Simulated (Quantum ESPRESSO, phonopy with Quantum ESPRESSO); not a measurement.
# AlN (Fm-3m): linear response and finite displacements, part 2 of 4

Do displaced supercells give the phonons of AlN (Fm-3m) that linear response gives?

Quantum ESPRESSO 7.5; DFT LDA, scalar-relativistic, plane waves, GBRV ultrasoft pseudopotentials.

So far. Step 2 (A first look): A gap of 4.2 eV opens on this mesh, so the crystal is taken as an insulator; the start stands at -9.8 GPa. Step 4 (Self-consistent run for the response): The cell stands at 0.033 GPa, close enough for phonons. The relaxed cell has a = 4.018 Å (conventional setting).

### 5. Phonons on a q mesh

Linear response treats each wavevector in the unit cell, with no supercell; the 2×2×2 mesh fixes the range of the force constants to be had.

ph.in

```
phonons
&INPUTPH
  prefix = 'x'
  outdir = './tmp'
  fildyn = 'x.dyn'
  tr2_ph = 1.0d-18
  epsil  = .true.
  ldisp  = .true.
  nq1    = 2
  nq2    = 2
  nq3    = 2
/
```

Run with:

```sh
$ OMP_NUM_THREADS=1 mpirun -n 2 ph.x -nk 2 -in ph.in > ph.out
```

Numbers of over 12 decimals in the logs are rounded to 6 here.

The log of the run:

```text
[banners, grids, parts of the stress and lines that vanish by symmetry left out]
[banner, memory and clock lines left out]
Program PHONON v.7.5

     ./tmp/x.save/

     IMPORTANT: XC functional enforced from input :
     Exchange-correlation= PZ
                           (   1   1   0   0   0   0   0)
     Any further DFT definition will be discarded
     Please, verify this is what you really want

     G-vector sticks info

     Reading collected, re-writing distributed wavefunctions in ./tmp/

     Dynamical matrices for ( 2, 2, 2)  uniform grid of q-points
     (   3 q-points):
       N         xq(1)         xq(2)         xq(3)
       1   0.000000000   0.000000000   0.000000000
       2   0.500000000  -0.500000000   0.500000000
       3   0.000000000  -1.000000000   0.000000000

     Number and degeneracy of irreps per q-point
       N         xq(1)         xq(2)         xq(3)   N irreps
       1   0.000000000   0.000000000   0.000000000       2
        3   3
       2   0.500000000  -0.500000000   0.500000000       4
        1   2   1   2
       3   0.000000000  -1.000000000   0.000000000       4
        1   1   2   2

     Calculation of q =    0.0000000   0.0000000   0.0000000

     phonons

     bravais-lattice index     =            2
     lattice parameter (alat)  =       7.5921  a.u.
     unit-cell volume          =     109.4016 (a.u.)^3
     number of atoms/cell      =            2
     number of atomic types    =            2
     kinetic-energy cut-off    =      45.0000  Ry
     charge density cut-off    =     270.0000  Ry
     convergence threshold     =      1.0E-18
     beta                      =       0.7000
     number of iterations used =            4
     Exchange-correlation= PZ
                           (   1   1   0   0   0   0   0)

     celldm(1)=    7.59209  celldm(2)=    0.00000  celldm(3)=    0.00000
     celldm(4)=    0.00000  celldm(5)=    0.00000  celldm(6)=    0.00000

     crystal axes: (cart. coord. in units of alat)
               a(1) = ( -0.5000  0.0000  0.5000 )
               a(2) = (  0.0000  0.5000  0.5000 )
               a(3) = ( -0.5000  0.5000  0.0000 )

     reciprocal axes: (cart. coord. in units 2 pi/alat)
               b(1) = ( -1.0000 -1.0000  1.0000 )
               b(2) = (  1.0000  1.0000  1.0000 )
               b(3) = ( -1.0000  1.0000 -1.0000 )

     Atoms inside the unit cell:

     Cartesian axes

     site n.  atom      mass           positions (alat units)
        1  Al     26.9815   tau(    1) = (   -0.50000    0.50000    0.50000  )
        2  N      14.0070   tau(    2) = (    0.00000    0.00000    0.00000  )

     Computing dynamical matrix for
                    q = (   0.0000000   0.0000000   0.0000000 )

     49 Sym.Ops. (with q -> -q+G )

     G cutoff =  394.2089  (   8099 G-vectors)     FFT grid: ( 30, 30, 30)
     G cutoff =  262.8060  (   4477 G-vectors)  smooth grid: ( 24, 24, 24)
     number of k points=    29

     PseudoPot. # 1 for Al read from file:
     ./pseudo/Al.upf
     Pseudo is Ultrasoft + core correction, Zval =  3.0

     PseudoPot. # 2 for N  read from file:
     ./pseudo/N.upf
     Pseudo is Ultrasoft + core correction, Zval =  5.0

     Mode symmetry, O_h (m-3m)  point group:

     Electric field:
     Dielectric constant
     Born effective charges in two ways

     Atomic displacements:
     There are    2 irreducible representations

     Representation     1      3 modes -  To be done

     Representation     2      3 modes -  To be done

     Alpha used in Ewald sum =   2.8000

     Electric Fields Calculation

      thresh= 1.000E-02 alpha_mix =  0.700 |ddv_scf|^2 =  4.049E-08

      [... iterations left out ...]
      thresh= 2.769E-09 alpha_mix =  0.700 |ddv_scf|^2 =  4.123E-19

     End of electric fields calculation

          Dielectric constant in cartesian axis

          (       5.108838887      -0.000000000      -0.000000000 )
          (      -0.000000000       5.108838887       0.000000000 )
          (      -0.000000000       0.000000000       5.108838887 )

          Effective charges (d Force / dE) in cartesian axis without acoustic sum rule applied (asr)

           atom    1  Al    Mean Z*:        2.96004
      Ex  (        2.96004       -0.00000       -0.00000 )
      Ey  (       -0.00000        2.96004       -0.00000 )
      Ez  (        0.00000        0.00000        2.96004 )
           atom    2  N     Mean Z*:       -2.97292
      Ex  (       -2.97292        0.00000        0.00000 )
      Ey  (        0.00000       -2.97292       -0.00000 )
      Ez  (        0.00000       -0.00000       -2.97292 )

          Effective charges Sum: Mean:       -0.01288
             -0.01288        0.00000        0.00000
              0.00000       -0.01288       -0.00000
              0.00000       -0.00000       -0.01288

          Effective charges (d Force / dE) in cartesian axis with asr applied:
           atom    1  Al    Mean Z*:        2.96648
      E*x (        2.96648       -0.00000       -0.00000 )
      E*y (       -0.00000        2.96648        0.00000 )
      E*z (       -0.00000        0.00000        2.96648 )
           atom    2  N     Mean Z*:       -2.96648
      E*x (       -2.96648        0.00000        0.00000 )
      E*y (        0.00000       -2.96648       -0.00000 )
      E*z (        0.00000       -0.00000       -2.96648 )

     Representation #   1 modes #   1   2   3

     Self-consistent Calculation

      thresh= 1.000E-02 alpha_mix =  0.700 |ddv_scf|^2 =  1.025E-06

      [... iterations left out ...]
      thresh= 3.167E-10 alpha_mix =  0.700 |ddv_scf|^2 =  2.095E-20

     End of self-consistent calculation

     Convergence has been achieved

     Representation #   2 modes #   4   5   6

     Self-consistent Calculation

      thresh= 1.000E-02 alpha_mix =  0.700 |ddv_scf|^2 =  4.404E-08

      [... iterations left out ...]
      thresh= 2.096E-10 alpha_mix =  0.700 |ddv_scf|^2 =  1.972E-20

     End of self-consistent calculation

     Convergence has been achieved

     Number of q in the star =    1
     List of q in the star:
          1   0.000000000   0.000000000   0.000000000

          Dielectric constant in cartesian axis

          (       5.108838887      -0.000000000      -0.000000000 )
          (      -0.000000000       5.108838887       0.000000000 )
          (      -0.000000000       0.000000000       5.108838887 )

          Effective charges (d Force / dE) in cartesian axis without acoustic sum rule applied (asr)

           atom    1  Al    Mean Z*:        2.96004
      Ex  (        2.96004       -0.00000       -0.00000 )
      Ey  (       -0.00000        2.96004       -0.00000 )
      Ez  (        0.00000        0.00000        2.96004 )
           atom    2  N     Mean Z*:       -2.97292
      Ex  (       -2.97292        0.00000        0.00000 )
      Ey  (        0.00000       -2.97292       -0.00000 )
      Ez  (        0.00000       -0.00000       -2.97292 )

          Effective charges Sum: Mean:       -0.01288
             -0.01288        0.00000        0.00000
              0.00000       -0.01288       -0.00000
              0.00000       -0.00000       -0.01288

          Effective charges (d Force / dE) in cartesian axis with asr applied:
           atom    1  Al    Mean Z*:        2.96648
      E*x (        2.96648       -0.00000       -0.00000 )
      E*y (       -0.00000        2.96648        0.00000 )
      E*z (       -0.00000        0.00000        2.96648 )
           atom    2  N     Mean Z*:       -2.96648
      E*x (       -2.96648        0.00000        0.00000 )
      E*y (        0.00000       -2.96648       -0.00000 )
      E*z (        0.00000       -0.00000       -2.96648 )

          Effective charges (d P / du) in cartesian axis

           atom      1Al
      Px  (        2.96004        0.00000        0.00000 )
      Py  (        0.00000        2.96004       -0.00000 )
      Pz  (        0.00000       -0.00000        2.96004 )
           atom      2N
      Px  (       -2.97292       -0.00000        0.00000 )
      Py  (       -0.00000       -2.97292       -0.00000 )
      Pz  (        0.00000       -0.00000       -2.97292 )

     Diagonalizing the dynamical matrix

     q = (    0.000000000   0.000000000   0.000000000 )

 **************************************************************************
     freq (    1) =      -0.192352 [THz] =      -6.416169 [cm-1]
     freq (    2) =      -0.192352 [THz] =      -6.416169 [cm-1]
     freq (    3) =      -0.192352 [THz] =      -6.416169 [cm-1]
     freq (    4) =      14.283985 [THz] =     476.462454 [cm-1]
     freq (    5) =      14.283985 [THz] =     476.462454 [cm-1]
     freq (    6) =      14.283985 [THz] =     476.462454 [cm-1]
 **************************************************************************

     Mode symmetry, O_h (m-3m)  point group:

     freq (   1-   3) =         -6.4  [cm-1]   --> T_1u G_15  G_4- I
     freq (   4-   6) =        476.5  [cm-1]   --> T_1u G_15  G_4- I

     Calculation of q =    0.5000000  -0.5000000   0.5000000
     [... set-up and bands at k+q left out ...]

     Mode symmetry, D_3d (-3m)  point group:

     Atomic displacements:
     There are    4 irreducible representations

     Representation     1      1 modes -  To be done

     Representation     2      2 modes -  To be done

     Representation     3      1 modes -  To be done

     Representation     4      2 modes -  To be done

     Message from routine init_vloc:
     Interpolation table for Vloc re-allocated

     Alpha used in Ewald sum =   2.8000

     Representation #   1 mode #   1

     Self-consistent Calculation

      thresh= 1.000E-02 alpha_mix =  0.700 |ddv_scf|^2 =  1.082E-05

      [... iterations left out ...]
      thresh= 1.068E-10 alpha_mix =  0.700 |ddv_scf|^2 =  4.103E-21

     End of self-consistent calculation

     Convergence has been achieved

     Representation #   2 modes #   2   3

     Self-consistent Calculation

[...]
[... iterations left out ...]
[...]
End of self-consistent calculation

     Convergence has been achieved

     Representation #   3 mode #   4

     Self-consistent Calculation

[...]
[... iterations left out ...]
[...]
End of self-consistent calculation

     Convergence has been achieved

     Representation #   4 modes #   5   6

     Self-consistent Calculation

[...]
[... iterations left out ...]
[...]
End of self-consistent calculation

     Convergence has been achieved

     Number of q in the star =    4
     List of q in the star:
          1   0.500000000  -0.500000000   0.500000000
          2   0.500000000   0.500000000  -0.500000000
          3  -0.500000000  -0.500000000  -0.500000000
          4   0.500000000  -0.500000000  -0.500000000

     Diagonalizing the dynamical matrix

     q = (    0.500000000  -0.500000000   0.500000000 )

 **************************************************************************
     freq (    1) =       9.294301 [THz] =     310.024515 [cm-1]
     freq (    2) =       9.294301 [THz] =     310.024515 [cm-1]
     freq (    3) =      13.743651 [THz] =     458.438853 [cm-1]
     freq (    4) =      13.743651 [THz] =     458.438853 [cm-1]
     freq (    5) =      20.560760 [THz] =     685.833134 [cm-1]
     freq (    6) =      22.836033 [THz] =     761.728085 [cm-1]
 **************************************************************************

     Mode symmetry, D_3d (-3m)  point group:

     freq (   1-   2) =        310.0  [cm-1]   --> E_g  L_3
     freq (   3-   4) =        458.4  [cm-1]   --> E_u  L_3'
     freq (   5-   5) =        685.8  [cm-1]   --> A_1g L_1
     freq (   6-   6) =        761.7  [cm-1]   --> A_2u L_2'

     Calculation of q =    0.0000000  -1.0000000   0.0000000
     [... set-up and bands at k+q left out ...]

     Mode symmetry, D_4h(4/mmm) point group:

     Atomic displacements:
     There are    4 irreducible representations

     Representation     1      1 modes -  To be done

     Representation     2      1 modes -  To be done

     Representation     3      2 modes -  To be done

     Representation     4      2 modes -  To be done

     Alpha used in Ewald sum =   2.8000

     Representation #   1 mode #   1

     Self-consistent Calculation

[...]
[... iterations left out ...]
[...]
End of self-consistent calculation

     Convergence has been achieved

     Representation #   2 mode #   2

     Self-consistent Calculation

[...]
[... iterations left out ...]
[...]
End of self-consistent calculation

     Convergence has been achieved

     Representation #   3 modes #   3   4

     Self-consistent Calculation

      thresh= 1.000E-02 alpha_mix =  0.700 |ddv_scf|^2 =  4.845E-06

      [... iterations left out ...]
      thresh= 1.033E-09 alpha_mix =  0.700 |ddv_scf|^2 =  4.810E-20

     End of self-consistent calculation

     Convergence has been achieved

     Representation #   4 modes #   5   6

     Self-consistent Calculation

      thresh= 1.000E-02 alpha_mix =  0.700 |ddv_scf|^2 =  1.143E-07

      [... iterations left out ...]
      thresh= 7.036E-10 alpha_mix =  0.700 |ddv_scf|^2 =  5.821E-19

     End of self-consistent calculation

     Convergence has been achieved

     Number of q in the star =    3
     List of q in the star:
          1   0.000000000  -1.000000000   0.000000000
          2  -1.000000000   0.000000000   0.000000000
          3   0.000000000   0.000000000   1.000000000

     Diagonalizing the dynamical matrix

     q = (    0.000000000  -1.000000000   0.000000000 )

 **************************************************************************
     freq (    1) =       9.967631 [THz] =     332.484367 [cm-1]
     freq (    2) =       9.967631 [THz] =     332.484367 [cm-1]
     freq (    3) =      14.259877 [THz] =     475.658307 [cm-1]
     freq (    4) =      17.370270 [THz] =     579.409836 [cm-1]
     freq (    5) =      17.370270 [THz] =     579.409836 [cm-1]
     freq (    6) =      21.850053 [THz] =     728.839303 [cm-1]
 **************************************************************************

     Mode symmetry, D_4h(4/mmm) point group:

     freq (   1-   2) =        332.5  [cm-1]   --> E_u  X_5' M_5'
     freq (   3-   3) =        475.7  [cm-1]   --> A_2u X_4' M_4'
     freq (   4-   5) =        579.4  [cm-1]   --> E_u  X_5' M_5'
     freq (   6-   6) =        728.8  [cm-1]   --> A_2u X_4' M_4'
```

Elapsed: 55 s, on 2 MPI ranks of Arm Neoverse V2, shared host; 96 s of CPU time.

Numbers from this step:

```yaml
miss_of_the_charge_sum_rule: 0.01288 e
largest_acoustic_frequency_at_the_zone_centre_before_the_sum_rule: -6.42 cm⁻¹
highest_optical_zone_centre_mode_no_lo_to_term: 476.5 cm⁻¹
lowest_optical_zone_centre_mode: 476.5 cm⁻¹
mean_high_frequency_dielectric_constant: 5.109
largest_born_charge_in_size_third_of_the_trace: 2.973 e
lowest_mode_on_the_q_mesh_acoustic_ones_at_the_zone_centre_apart: 310.0 cm⁻¹
```

Frequencies (cm⁻¹) at each irreducible wavevector; negative means imaginary. Frequencies by wavevector:

| q (fractions) | star | mode 1 | mode 2 | mode 3 | mode 4 | mode 5 | mode 6 |
| --- | --- | --- | --- | --- | --- | --- | --- |
| 0 0 0 | 1 | -6.42 | -6.42 | -6.42 | 476.5 | 476.5 | 476.5 |
| 0 0 -0.5 | 4 | 310 | 310 | 458.4 | 458.4 | 685.8 | 761.7 |
| 0 -0.5 -0.5 | 3 | 332.5 | 332.5 | 475.7 | 579.4 | 579.4 | 728.8 |

Optical modes; normalised displacements of the dynamical-matrix file. Modes at Γ, with each element's share of the kinetic energy:

| mode | frequency (cm⁻¹) | symmetry | Al % | N % |
| --- | --- | --- | --- | --- |
| 1 | 476.5 | T1u | 34 | 66 |
| 2 | 476.5 | T1u | 34 | 66 |
| 3 | 476.5 | T1u | 34 | 66 |

Displacements in mode 2 (476.5 cm⁻¹), the largest set to 1:
```
Al1 -0.52  0.30  0.00
N2   1.00 -0.57  0.00
```

Born charge (rows field, columns displacement), before the sum rule (e), principal values of the symmetric part by kind of site:

| atom | atoms with these values | low | middle | high | mean |
| --- | --- | --- | --- | --- | --- |
| Al1 | 1 | 2.96 | 2.96 | 2.96 | 2.96 |
| N2 | 1 | -2.97 | -2.97 | -2.97 | -2.97 |

In full for Al1:

```
2.96 0.00 0.00
0.00 2.96 0.00
0.00 0.00 2.96
```

High-frequency dielectric tensor:

```
5.11 0.00 0.00
0.00 5.11 0.00
0.00 0.00 5.11
```

The acoustic modes at Γ come out as far as 6.4 cm⁻¹ from zero, where they should vanish, a small numerical error; the Born charges miss their sum rule by 0.013 e, which is good.

### 6. Force constants in real space

The dynamical matrices of the mesh are Fourier-transformed to force constants in real space, after the long-range dipole part is taken out.

q2r.in

```
&INPUT
  fildyn = 'x.dyn'
  zasr   = 'crystal'
  flfrc  = 'x.fc'
/
```

Run with:

```sh
$ q2r.x < q2r.in > q2r.out
```

The log of the run:

```text
[banners, grids, parts of the stress and lines that vanish by symmetry left out]
[banner, memory and clock lines left out]
Program Q2R v.7.5

  reading grid info from file x.dyn0

  reading force constants from file x.dyn1
 macroscopic fields = T
   5.10884  -0.00000  -0.00000
  -0.00000   5.10884   0.00000
[...]
na=            1
[...]
na=            2
[...]
0.00000  -2.97292  -0.00000
   0.00000  -0.00000  -2.97292
  Norm of the difference between old and new effective charges:    0.015775
  alpha Ewald:    1.460033
  nqs=            1
 q=   0.00000000  0.00000000  0.00000000
  reading force constants from file x.dyn2
  alpha Ewald:    1.460033
  nqs=            4
 q=   0.50000000 -0.50000000  0.50000000
[...]
reading force constants from file x.dyn3
  alpha Ewald:    1.460033
  nqs=            3
[...]
q=  -1.00000000  0.00000000  0.00000000
 q=   0.00000000  0.00000000  1.00000000

      q-space grid ok, #points =    8

      fft-check success (sum of imaginary terms < 10^-12)
```

Run time: 0.5 s. Hardware: 1 thread.

### 7. Dispersion

From the force constants any wavevector is cheap; points of the mesh come back as solved, but for the sum rule and, in polar crystals, the LO-TO term at Γ; the rest is interpolation.

matdyn.in

```
&INPUT
  asr              = 'crystal'
  flfrc            = 'x.fc'
  flfrq            = 'x.freq'
  flvec            = 'x.modes'
  q_in_band_form   = .true.
  q_in_cryst_coord = .true.
/
8
  0.0000000   0.0000000   0.0000000  12  ! GAMMA
  0.0000000   0.5000000   0.5000000  12  ! X
  0.0000000   0.6250000   0.3750000   1  ! U
 -0.3750000   0.3750000   0.0000000  12  ! K
  0.0000000   0.0000000   0.0000000  12  ! GAMMA
  0.0000000   0.5000000   0.0000000  12  ! L
 -0.2500000   0.5000000   0.2500000  12  ! W
  0.0000000   0.5000000   0.5000000   1  ! X
```

Run with:

```sh
$ matdyn.x -in matdyn.in > matdyn.out
```

The log of the run:

```text
[banner, memory and clock lines left out]
Program MATDYN v.7.5

 mass for atomic type   1 not given; uses mass from file x.fc
 mass for atomic type   2 not given; uses mass from file x.fc
 Norm of the difference between old and new effective charges:    2.3898e-16

 Norm of the difference between old and new force-constants:   3.91156e-05
```

Elapsed: 0.5 s, on 1 thread.

This step gave:

```yaml
lowest_frequency_on_the_path: 0 cm⁻¹
```

Matdyn.x, sum rule crystal. Phonon branches along the path, in cm⁻¹:

| point | branch 1 | branch 2 | branch 3 | branch 4 | branch 5 | branch 6 |
| --- | --- | --- | --- | --- | --- | --- |
| Γ | 0 | 0 | 0 | 476 | 476 | 891 |
| halfway | 274 | 274 | 418 | 522 | 522 | 785 |
| X | 332 | 332 | 476 | 579 | 579 | 729 |
| halfway | 325 | 377 | 473 | 571 | 594 | 714 |
| U | 308 | 461 | 470 | 546 | 630 | 676 |
| jump to K | 308 | 461 | 470 | 546 | 630 | 676 |
| halfway | 245 | 315 | 446 | 465 | 535 | 814 |
| Γ | 0 | 0 | 0 | 476 | 476 | 891 |
| halfway | 226 | 226 | 430 | 465 | 465 | 858 |
| L | 310 | 310 | 458 | 458 | 686 | 762 |
| halfway | 311 | 372 | 510 | 561 | 598 | 712 |
| W | 400 | 432 | 432 | 571 | 644 | 644 |
| halfway | 366 | 369 | 468 | 576 | 597 | 701 |
| X | 332 | 332 | 476 | 579 | 579 | 729 |

The phonon branches as a text plot (rows in cm⁻¹):

```
    873 |****                     ***********
    835 |    *                   *           **
    798 |     **               **              **
    761 |       *             *                  ****
    724 |        *******     *                       **       ***
    687 |               **  *                    ***   **   **
    650 |                 **                    *   *    ***
    613 |               **  **                       ****   **
    576 |         *******     *                *      *  ********
    538 |      ***       ********             *      * **
    501 |   ***   **      **** * ****        *      *** *
    464 |***    **  ********  ***********************    *  *****
    427 |      *            **   *          *           ****
    390 |               *     *                       **  ****
    353 |     *       **       *  *        *         *  **    **
    316 |    *  ************    *         *     ********        *
    278 |      *            **** * *          **
    241 |   * *                 *        *  **
    204 |    *                   **        *
    167 |  **                     ***   * *
    130 |                          **    *
     93 | **                        *** *
     56 | *                          **
     19 |*                             *
         Γ           X  U|K            Γ         L        W     X
```

All branches are real along the path.

[end of part 2 of 4]

[Host names and launcher messages were left out of these logs when they were recorded.]

[Logs are printed without paths, hosts, clocks, repeated set-up lines and the standing remarks that a program may print on its own settings, such as how far it seeks lower states.]

[Hosts, paths, dates, database ids (printed as entryN), source tags and the programs' standing remarks are cut or masked in the printed files.]
